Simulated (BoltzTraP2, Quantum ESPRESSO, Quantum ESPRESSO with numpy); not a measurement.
# What limits the mobility in NaCl

Wanted: Fröhlich constants, polaron energies and a first estimate of mobilities in NaCl.

Program: Quantum ESPRESSO 7.5. Level of theory: DFT PBE, scalar-relativistic, plane waves, PseudoDojo norm-conserving pseudopotentials. Results are calculated unless marked as measured.

The database entry behind the starting cell differs from later determinations by our own check (an axis about 0.4 % short against later determinations), so it need not match the best structure at ambient conditions.

## Step 1: Starting point

The structure is cubic, space group Fm-3m (No. 225). Conventional cell: a = 5.620 Å, b = 5.620 Å, c = 5.620 Å, α = 90.00°, β = 90.00°, γ = 90.00°. Nearest to Na lie 6 Cl at 2.81 Å. Nearest to Cl lie 6 Na at 2.81 Å. Farther neighbours and most contacts between anions are not listed.

Structure file:

```cif
data_structure
_symmetry_space_group_name_H-M 'P 1'
_symmetry_Int_Tables_number 1
_cell_length_a 3.9739
_cell_length_b 3.9739
_cell_length_c 3.9739
_cell_angle_alpha 60.000
_cell_angle_beta 60.000
_cell_angle_gamma 60.000
_cell_volume 44.38
loop_
_atom_site_label
_atom_site_type_symbol
_atom_site_fract_x
_atom_site_fract_y
_atom_site_fract_z
_atom_site_occupancy
Na1 Na 0.00000 0.00000 0.00000 1
Cl2 Cl 0.50000 0.50000 0.50000 1
```

## Step 2: Ground state

The self-consistent density of the unstrained cell, on which its band runs build.

scf.in

```
 &control
    calculation='scf',
    prefix='x',
    outdir='./tmp',
    pseudo_dir='./pseudo',
    tprnfor=.true.,
    tstress=.true.,
 /
 &system
    ibrav=0,
    nat=2,
    ntyp=2,
    ecutwfc=88.0,
    occupations='fixed',
    nbnd=10,
 /
 &electrons
    conv_thr=1.0d-12,
    mixing_beta=0.7,
    electron_maxstep=100,
 /
ATOMIC_SPECIES
 Na     22.9898  Na.upf
 Cl     35.4500  Cl.upf
CELL_PARAMETERS angstrom
     0.000000000    2.810000000    2.810000000
     2.810000000    0.000000000    2.810000000
     2.810000000    2.810000000    0.000000000
ATOMIC_POSITIONS crystal
 Na     0.000000000   0.000000000   0.000000000
 Cl     0.500000000   0.500000000   0.500000000
K_POINTS automatic
 8 8 8 0 0 0
```

Launch:

```
$ OMP_NUM_THREADS=1 mpirun -n 8 pw.x -nk 8 -in scf.in > scf.out
```

The log of the run:

```text
Program PWSCF v.7.5

     This program is part of the open-source Quantum ESPRESSO suite
     for quantum simulation of materials; please cite
         "P. Giannozzi et al., J. Phys.:Condens. Matter 21 395502 (2009);
         "P. Giannozzi et al., J. Phys.:Condens. Matter 29 465901 (2017);
         "P. Giannozzi et al., J. Chem. Phys. 152 154105 (2020);
     in publications or presentations arising from this work. More details at

     Message from routine setup:
[...]
Total force =     0.000000     Total SCF correction =     0.000000

     Computing stress (Cartesian axis) and pressure

          total   stress  (Ry/bohr**3)                   (kbar)     P=       10.70
   0.00007276  -0.00000000  -0.00000000           10.70       -0.00       -0.00
  -0.00000000   0.00007276  -0.00000000           -0.00       10.70       -0.00
  -0.00000000  -0.00000000   0.00007276           -0.00       -0.00       10.70

     Writing all to output data dir ./tmp/x.save/ :
     XML data file, charge density, pseudopotentials, collected wavefunctions

   JOB DONE.
[key lines of the parts left out:]
!    total energy              =    -124.49261760 Ry
convergence has been achieved in  11 iterations
```

Wall time 4.2 s (8 MPI ranks of Arm Neoverse V2, shared host); peak memory 0.08 GiB.

This step gave:

```
free energy                  : -1693.8084 eV
energy per atom              : -846.9042 eV
volume per atom              : 22.19 Å³
pressure                     : 1.070 GPa
gap on the ground-state mesh : 5.150 eV
```

At this level the gap is 5.15 eV on the k-mesh of the self-consistent run, which can miss the band edges.

## Step 3: Effective masses

Central differences along 13 directions give the curvature at each extremum. Two step lengths are used, which the caption names.

bands.in

```
 &control
  verbosity = 'high'
    calculation='bands',
    prefix='x',
    outdir='./tmp',
    pseudo_dir='./pseudo',
 /
 &system
  nbnd = 16
    ibrav=0,
    nat=2,
    ntyp=2,
    ecutwfc=88.0,
    occupations='fixed',
 /
 &electrons
  diago_full_acc = .true.
  diago_thr_init = 1.0d-9
    conv_thr=1.0d-12,
    mixing_beta=0.7,
    electron_maxstep=100,
 /
ATOMIC_SPECIES
 Na     22.9898  Na.upf
 Cl     35.4500  Cl.upf
CELL_PARAMETERS angstrom
     0.000000000    2.810000000    2.810000000
     2.810000000    0.000000000    2.810000000
     2.810000000    2.810000000    0.000000000
ATOMIC_POSITIONS crystal
 Na     0.000000000   0.000000000   0.000000000
 Cl     0.500000000   0.500000000   0.500000000
K_POINTS crystal
 106
   0.000000000  0.000000000  0.000000000 1
   0.000000000  0.003577803  0.003577803 1
   0.003577803  0.000000000  0.003577803 1
   0.003577803  0.003577803  0.000000000 1
   0.002529889  0.002529889  0.005059778 1
  -0.002529889  0.002529889  0.000000000 1
   0.002529889  0.005059778  0.002529889 1
  -0.002529889  0.000000000  0.002529889 1
      [... 98 more points cut here ...]
```

Launch:

```
$ OMP_NUM_THREADS=1 mpirun -n 8 pw.x -nk 8 -in bands.in > bands.out
```

The log of the run:

```text
[banner, memory and clock lines left out]
Program PWSCF v.7.5

     Atomic positions and unit cell read from directory:
     ./tmp/x.save/

     Message from routine setup:
     using ibrav=0 with symmetry is DISCOURAGED, use correct ibrav instead

     G-vector sticks info

     bravais-lattice index     =            0
     lattice parameter (alat)  =       7.5097  a.u.
     unit-cell volume          =     299.4646 (a.u.)^3
     number of atoms/cell      =            2
     number of atomic types    =            2
     number of electrons       =        16.00
[...]
k = 0.0051-0.0000 0.0000 (  4279 PWs)   bands (ev):

   -47.7594 -19.6838 -19.6838 -19.6838 -11.5394   1.1407   1.1410   1.1410
[...]
k =-0.0000 0.0051 0.0000 (  4279 PWs)   bands (ev):

[...]
k = 0.0000-0.0000 0.0051 (  4279 PWs)   bands (ev):

[...]
[... levels at further points cut ...]
          k = 0.0110-0.0110-0.0110 (  4243 PWs)   bands (ev):

   -47.7594 -19.6839 -19.6838 -19.6838 -11.5387   1.1346   1.1404   1.1404
     6.2995  12.1919  12.2064  12.2064  14.2891  14.2891  16.1052  18.3600

     XML data file, pseudopotentials, collected wavefunctions
```

Elapsed: 8.1 s, on 8 MPI ranks; peak memory 0.09 GiB.

Numbers from this step:

```yaml
gap: 5.150 eV
least_direct_gap_at_the_extrema: 5.150 eV
```

Principal masses from central differences at 0.008 and 0.03 1/Å; none where several bands meet, where no mass tensor could be fitted or where the gap at the point is too small for a parabola; 0.04 and 0.08 1/Å away from Γ, where the plane-wave count jumps with k. Band extrema:

| band | point | k1 | k2 | k3 | valleys in the zone | degeneracy | E - E_VBM (eV) | direct gap there (eV) | m1 (m_e) | m2 (m_e) | m3 (m_e) | DOS mass of one valley (m_e) | conductivity mass (m_e) | non-parabolicity (1/eV) |
| --- | --- | --- | --- | --- | --- | --- | --- | --- | --- | --- | --- | --- | --- | --- |
| conduction | Γ | 0 | 0 | 0 | 1 | 1 | 5.15 | 5.15 | 0.398 | 0.398 | 0.398 | 0.398 | 0.398 | - |
| valence | Γ | 0 | 0 | 0 | 1 | 3 | 0 | 5.15 | - | - | - | - | - | - |

The refined gap is 5.150 eV, within a few meV of the value on the ground-state mesh. The valence top is threefold here, which spin–orbit coupling would split.

## Step 4: Deformation potentials

Levels of different cells share no zero. Differences between bands need none; single edges are taken against the potential at the nuclei and a deep semicore band.

This step: DFT PBE, scalar-relativistic, plane waves, PseudoDojo norm-conserving pseudopotentials (Quantum ESPRESSO with numpy post-processing).

Numbers from this step:

```yaml
bulk_modulus: 28.6 GPa
conduction_volume_potential: -2.027 eV, from the deepest semicore band
valence_volume_potential: 1.892 eV, from the deepest semicore band
c11: 58.6 GPa
c12: 13.6 GPa
c44: 12.6 GPa
shear_deformation_potential_b: 0.264 eV (Bir-Pikus, valence band at Γ)
shear_deformation_potential_d: -2.16 eV (Bir-Pikus, valence band at Γ)
effective_acoustic_potentials: 2.03, 3.3 eV, electrons and holes, as the scattering model takes them: the volume part, with a shear part where a uniaxial potential or b and d were obtained; below cubic symmetry the r.m.s. over the strain directions that were run, each counted once
volume_deformation_potential_of_the_gap: -3.919 eV, dE_gap/dlnV
pressure_coefficient_of_the_gap: 137.1 meV/GPa
```

Central differences at +-0.01; hydro per unit volume strain; trig: xy = yz = xz; mean over a degenerate set; potential at the nuclei: smooth potential under a Gaussian of 0.2 Å, mean over atoms; neither reference gives absolute potentials. Deformation, by row:

| strain | band | point | kx (Å⁻¹) | ky (Å⁻¹) | kz (Å⁻¹) | dE/d(strain), from the electrostatic potential at the nuclei (eV) | the same from the deepest semicore band (eV) | lowest branch less the mean (eV) | highest branch less the mean (eV) |
| --- | --- | --- | --- | --- | --- | --- | --- | --- | --- |
| hydro | conduction | Γ | 0 | 0 | 0 | -3.181 | -2.027 | - | - |
| hydro | valence | Γ | 0 | 0 | 0 | 0.738 | 1.892 | 0 | 0 |
| zz | conduction | Γ | 0 | 0 | 0 | -3.176 | -2.023 | - | - |
| zz | valence | Γ | 0 | 0 | 0 | 0.74 | 1.893 | -0.264 | 0.529 |
| trig | conduction | Γ | 0 | 0 | 0 | -0.021 | -0.017 | - | - |
| trig | valence | Γ | 0 | 0 | 0 | 0.005 | 0.01 | -7.482 | 3.741 |

One per cent more volume, by uniform scaling, moves the gap of 5.15 eV by -39 meV.

## Step 5: Zone-centre phonons and dielectric response

The response to fields and displacements at Γ gives ε∞, the Born charges and the optical modes.

This step: DFT PBE, scalar-relativistic, plane waves, PseudoDojo norm-conserving pseudopotentials (Quantum ESPRESSO 7.5).

ph.in

```
phonons
 &inputph
    prefix='x',
    outdir='./tmp',
    fildyn='g.dyn',
    tr2_ph=1.0d-16,
    epsil=.true.,
 /
0.000000000 0.000000000 0.000000000
```

scf.in is that of step 2.

Launch:

```
$ OMP_NUM_THREADS=1 mpirun -n 8 ph.x -nk 8 -in ph.in > ph.out
```

The log of the run:

```text
[banner, memory and clock lines left out]
Program PHONON v.7.5

     ./tmp/x.save/

     IMPORTANT: XC functional enforced from input :
     Exchange-correlation= PBE
                           (   1   4   3   4   0   0   0)
     Any further DFT definition will be discarded
     Please, verify this is what you really want

     G-vector sticks info

     Reading collected, re-writing distributed wavefunctions in ./tmp/

     Number and degeneracy of irreps per q-point
       N         xq(1)         xq(2)         xq(3)   N irreps
[...]
freq (    1) =       1.811749 [THz] =      60.433426 [cm-1]
     freq (    2) =       1.811749 [THz] =      60.433426 [cm-1]
     freq (    3) =       1.811749 [THz] =      60.433426 [cm-1]
     freq (    4) =       5.743581 [THz] =     191.585246 [cm-1]
     freq (    5) =       5.743581 [THz] =     191.585246 [cm-1]
     freq (    6) =       5.743581 [THz] =     191.585246 [cm-1]
 **************************************************************************

     Mode symmetry, O_h (m-3m)  point group:

     freq (   1-   3) =         60.4  [cm-1]   --> T_1u G_15  G_4- I
     freq (   4-   6) =        191.6  [cm-1]   --> T_1u G_15  G_4- I
```

The job ended after 54 s (8 MPI ranks; peak memory 0.39 GiB).

This step gave:

* Γ frequencies: 60.43, 60.43, 60.43, 191.6, 191.6, 191.6 cm⁻¹ (negative: imaginary), no sum rule, no LO-TO term
* Γ symmetry: T_1u G_15 G_4- I, T_1u G_15 G_4- I, T_1u G_15 G_4- I, T_1u G_15 G_4- I, T_1u G_15 G_4- I, T_1u G_15 G_4- I

ε∞:

```
2.52 0.00 0.00
0.00 2.52 0.00
0.00 0.00 2.52
```

Born charge (rows field, columns displacement), before the sum rule (e), principal values of the symmetric part by kind of site:

| atom | atoms with these values | low | middle | high | mean |
| --- | --- | --- | --- | --- | --- |
| Na1 | 1 | 1.10 | 1.10 | 1.10 | 1.10 |
| Cl2 | 1 | -1.10 | -1.10 | -1.10 | -1.10 |

In full for Cl2:

```
-1.10  0.00  0.00
 0.00 -1.10  0.00
 0.00  0.00 -1.10
```

Normalised displacements of the dynamical-matrix file; no sum rule. Modes at Γ, with each element's share of the kinetic energy:

| mode | frequency (cm⁻¹) | symmetry | Na % | Cl % |
| --- | --- | --- | --- | --- |
| 1 | 60.4 | T_1u G_15 G_4- I | 23 | 77 |
| 2 | 60.4 | T_1u G_15 G_4- I | 23 | 77 |
| 3 | 60.4 | T_1u G_15 G_4- I | 23 | 77 |
| 4 | 191.6 | T_1u G_15 G_4- I | 77 | 23 |
| 5 | 191.6 | T_1u G_15 G_4- I | 77 | 23 |
| 6 | 191.6 | T_1u G_15 G_4- I | 77 | 23 |

Displacements in mode 3 (60.4 cm⁻¹), the largest set to 1:
```
Na1 -0.67 -0.03  0.39
Cl2 -1.00 -0.05  0.59
```

Displacements in mode 6 (191.6 cm⁻¹), the largest set to 1:
```
Na1  1.00  0.28 -0.62
Cl2 -0.44 -0.12  0.27
```

The three lowest modes stand at up to 60 cm⁻¹ in size, where pure translations would give zero.

## Step 6: dynmat.x

The dynamical matrix is diagonalised with the sum rule, and the modes' dipoles give the ionic part of the static constant.

dynmat.in

```
 &input
    fildyn='g.dyn',
    asr='simple',
    fileig='dynmat.eig',
    lperm=.true.,
 /
```

Launch:

```
$ dynmat.x -in dynmat.in > dynmat.out
```

The log of the run:

```text
[banner, memory and clock lines left out]
Program DYNMAT v.7.5

     Reading Dynamical Matrix from file g.dyn
     ...Force constants read
     ...epsilon and Z* read
     A direction for q was not specified:TO-LO splitting will be absent

     Polarizability (A^3 units)
     multiply by 0.663670 for Clausius-Mossotti correction
         5.368757    0.000000    0.000000
         0.000000    5.368757    0.000000
         0.000000    0.000000    5.368757

     IR activities are in (D/A)^2/amu units

# mode   [cm-1]    [THz]      IR
    1     -0.00   -0.0000    0.0000
    2     -0.00   -0.0000    0.0000
    3     -0.00   -0.0000    0.0000
    4    168.22    5.0430    1.9910
    5    168.22    5.0430    1.9910
    6    168.22    5.0430    1.9910

Electronic dielectric permittivity tensor (relative, adimensional)
[...]
... with zone-center polar mode contributions
[...]
0.000000    5.902129    0.000000
         0.000000    0.000000    5.902129
```

It took 0.47 s on 1 thread; peak memory 0.39 GiB.

This step gave:

| Property | Result |
| --- | --- |
| frequencies | 0, 0, 0, 168.2, 168.2, 168.2 cm⁻¹ |

Unit eigenvectors of the mass-weighted matrix after the sum rule; no LO-TO term. Modes at Γ, with each element's share of the kinetic energy:

| mode | frequency (cm⁻¹) | symmetry | Na % | Cl % |
| --- | --- | --- | --- | --- |
| 1 | 0.0 | T_1u G_15 G_4- I | 39 | 61 |
| 2 | 0.0 | T_1u G_15 G_4- I | 39 | 61 |
| 3 | 0.0 | T_1u G_15 G_4- I | 39 | 61 |
| 4 | 168.2 | T_1u G_15 G_4- I | 61 | 39 |
| 5 | 168.2 | T_1u G_15 G_4- I | 61 | 39 |
| 6 | 168.2 | T_1u G_15 G_4- I | 61 | 39 |

Displacements in mode 5 (168.2 cm⁻¹), the largest set to 1:
```
Na1  0.00  0.00  1.00
Cl2  0.00  0.00 -0.65
```

Each mode apart, no LO-TO term. Infrared lines, with heights relative to the strongest:

| position (cm⁻¹) | lines merged | label | IR intensity, relative |
| --- | --- | --- | --- |
| 168 | 3 | T_1u G_15 G_4- I | 100 |

ε₀ (ions relaxed, fixed cell):

```
5.90 0.00 0.00
0.00 5.90 0.00
0.00 0.00 5.90
```

The highest mode in this list at Γ, 168.2 cm⁻¹, has its largest share on Na (61 % of the kinetic energy). The strongest infrared line lies at 168 cm⁻¹ (T_1u G_15 G_4- I).

## Step 7: Zone-centre modes with the field of longitudinal waves

dynmat.in

```
 &input
    fildyn='g.dyn',
    asr='simple',
    fileig='dynmat.eig',
    q(1)=1.0,
    q(2)=0.0,
    q(3)=0.0,
 /
```

Launch:

```
$ dynmat.x -in dynmat.in > dynmat.out
```

The log of the run:

```text
[banner, memory and clock lines left out]
Program DYNMAT v.7.5

     Reading Dynamical Matrix from file g.dyn
     ...Force constants read
     ...epsilon and Z* read

     Polarizability (A^3 units)
     multiply by 0.663670 for Clausius-Mossotti correction
         5.368757    0.000000    0.000000
         0.000000    5.368757    0.000000
         0.000000    0.000000    5.368757

     IR activities are in (D/A)^2/amu units

# mode   [cm-1]    [THz]      IR
    1     -0.00   -0.0000    0.0000
    2     -0.00   -0.0000    0.0000
    3     -0.00   -0.0000    0.0000
    4    168.22    5.0430    1.9910
    5    168.22    5.0430    1.9910
    6    257.42    7.7173    1.9910
```

Run time: 0.47 s. Hardware: 1 thread; peak memory 0.39 GiB.

This step gave:

* frequencies: 0, 0, 0, 168.2, 168.2, 257.4 cm⁻¹

## Step 8: Polaron and mobility models

The masses and dielectric data now enter closed formulas: Feynman's polaron for polar coupling, and, with the potentials and the stiffness, relaxation times for acoustic, polar and impurity scattering.

This step: DFT PBE, scalar-relativistic, plane waves, PseudoDojo norm-conserving pseudopotentials (Quantum ESPRESSO with numpy post-processing).

This step gave:

```yaml
electron_hydrogenic_level: 155 meV, effective-mass donor or acceptor, conductivity mass and static constant
electron_bohr_radius: 7.85 Å
```

Parabolic valleys; elastic rates added, polar scattering with in-scattering (Rode's ladder). Electrons at 300 K, model:

| n = N_ionised (cm^-3) | mobility (cm²/Vs) | \|S\| (uV/K) | conductivity (S/cm) | power factor (uW/cm K²) |
| --- | --- | --- | --- | --- |
| 1.00e15 | 36.7 | 943 | 0.00588 | 0.00523 |
| 1.00e16 | 36.3 | 745 | 0.0582 | 0.0323 |
| 1.00e17 | 34.4 | 551 | 0.551 | 0.167 |
| 1.00e18 | 29.8 | 365 | 4.78 | 0.637 |
| 1.00e19 | 26.5 | 190 | 42.5 | 1.53 |
| 1.00e20 | 28.7 | 62 | 460 | 1.79 |

Isotropic Froehlich model, one effective LO mode; binding, v, w, mass and radius near 0 K, while the mobility takes v and w at 300 K. Polarons, by row:

| carrier | Froehlich alpha | alpha hw (meV) | Feynman binding energy (meV) | v | w | model mass v²/w² (band masses) | radius (Å) | Hellwarth mobility at 300 K (cm²/Vs) |
| --- | --- | --- | --- | --- | --- | --- | --- | --- |
| electron | 2.96 | 94.5 | 99.1 | 3.37 | 2.51 | 1.81 | 24.5 | 17 |
| hole | 8.91 | 284 | 364 | 9.75 | 1.27 | 58.5 | 3.22 | 0.132 |

300 K, model. Mobility, electron, mobility against carriers:

| carriers (cm^-3) | mobility, electron, mobility (cm²/Vs) |
| --- | --- |
| 1.0e15 | 36.7 |
| 1.0e16 | 36.3 |
| 1.0e17 | 34.4 |
| 1.0e18 | 29.8 |
| 1.0e19 | 26.5 |
| 1.0e20 | 28.7 |

Models at n = N_ionised = 1e16 cm^-3; no intervalley or optical deformation scattering. Electron mobility against temperature; values in cm²/Vs:

| temperature (K) | Hellwarth polaron | acoustic | polar optical | impurity | total |
| --- | --- | --- | --- | --- | --- |
| 100 | 104 | 39000 | 671 | 3770 | 480 |
| 150 | 40.1 | 21200 | 164 | 5920 | 148 |
| 200 | 25.7 | 13800 | 77.6 | 8270 | 74 |
| 300 | 17 | 7510 | 37 | 13400 | 36.3 |
| 400 | 13.9 | 4880 | 26.2 | 19100 | 25.9 |
| 500 | 12.3 | 3490 | 21.5 | 25200 | 21.3 |
| 700 | 10.5 | 2110 | 17.1 | 38500 | 16.9 |

Models at n = N_ionised = 1e16 cm^-3; no intervalley or optical deformation scattering. Hole mobility, Hellwarth polaron against temperature:

| temperature (K) | hole mobility, Hellwarth polaron (cm²/Vs) |
| --- | --- |
| 100 | 2.33 |
| 150 | 0.551 |
| 200 | 0.252 |
| 300 | 0.132 |
| 400 | 0.116 |
| 500 | 0.117 |
| 700 | 0.129 |

Formulas: α = (e²/4πε₀ħ)(1/ε∞ − 1/ε₀)√(m/2ħω) with the density-of-states mass of one valley; Feynman's variational v and w at temperature (Ōsaka), with Hellwarth's mobility on the conductivity mass; acoustic rate ∝ D² kT g(E)/C; Brooks–Herring impurities; elastic rates added at each energy, and the polar term solved with its in-scattering on Rode's ladder of energies E ± ħω; hydrogenic level 13.6 eV · m/ε₀² on the conductivity mass. The relaxation-time rows were computed again from the same inputs, since a first pass had left out the in-scattering and read low.

The models took:

| Quantity | Value |
| --- | --- |
| masses from | DFT PBE, scalar-relativistic, plane waves, PseudoDojo norm-conserving pseudopotentials  |
| coupling from | DFT PBE, scalar-relativistic, plane waves, PseudoDojo norm-conserving pseudopotentials  |
| ε∞ | 2.52  |
| ε static | 5.902  |
| LO energy | 31.92 meV, effective (Hellwarth-Biaggio B) |
| longitudinal modulus | 50.6 GPa |
| potential reference | deepest semicore band  |
| electron DOS mass | 0.398 m_e, one valley and band |
| electron conductivity mass | 0.398 m_e |
| electron valleys or bands | 1  |
| electron deformation potential | 2.03 eV (0.5 at least) |
| hole DOS mass | 3.6 m_e, one valley and band |
| hole conductivity mass | 3.11 m_e |
| hole valleys or bands | 3  |

## Step 9: Summary of results

- electron polaron: α = 2.96, binding 99.1 meV, Hellwarth mobility (polar modes) 17 cm²/Vs at 300 K
- hole polaron: α = 8.91, binding 364 meV, Hellwarth mobility (polar modes) 0.132 cm²/Vs at 300 K
- electron mobility, model, 300 K, 1e17 cm⁻³: 34.4 cm²/Vs
- electron hydrogenic level: 155 meV, effective-mass donor or acceptor, conductivity mass and static constant
- electron bohr radius: 7.85 Å

What this shows: The relaxation-time mobilities include in-scattering, computed again from the inputs after a first pass without it. The electron couples with intermediate strength. The hole couples strongly (α over 6): the continuum model fails near the lattice spacing, and a small polaron is likely. No relaxation-time mobility is given for the hole: its polar coupling is too strong for a scattering picture. The continuum model cannot tell whether a carrier traps itself on a few atoms, as holes do in many halides and oxides. The polaron radius of the hole lies under the size of the cell, where the continuum picture fails. Two models stand side by side: the polaron model dresses the carrier and counts polar modes alone, while the relaxation-time model keeps the bare mass and adds acoustic and impurity scattering, so their mobilities need not agree. Hellwarth's formula also reads low where kT is well under the phonon energy, by about 3kT/2ħω. For electrons at 300 K and 1e16 cm⁻³ the polar optical scattering limits the model's mobility. These are closed-form models on parabolic, isotropic bands, good for trends. They leave out intervalley, optical deformation and piezoelectric scattering, so where polar coupling is weak the mobilities can be several times too high, for holes up to ten times. Semilocal functionals usually give gaps that are too small, and light masses that are too light along with them. Without spin–orbit coupling the valence top is threefold; the coupling would split off one band and change the heavy-hole masses.

[Launcher and loader lines and one remark on files are left out of these logs.]

[Logs are printed without paths, hosts, clocks, repeated set-up lines and the standing remarks that a program may print on its own settings, such as how far it seeks lower states.]

[Hosts, paths, dates, database ids (printed as entryN), source tags and the programs' standing remarks are cut or masked in the printed files.]
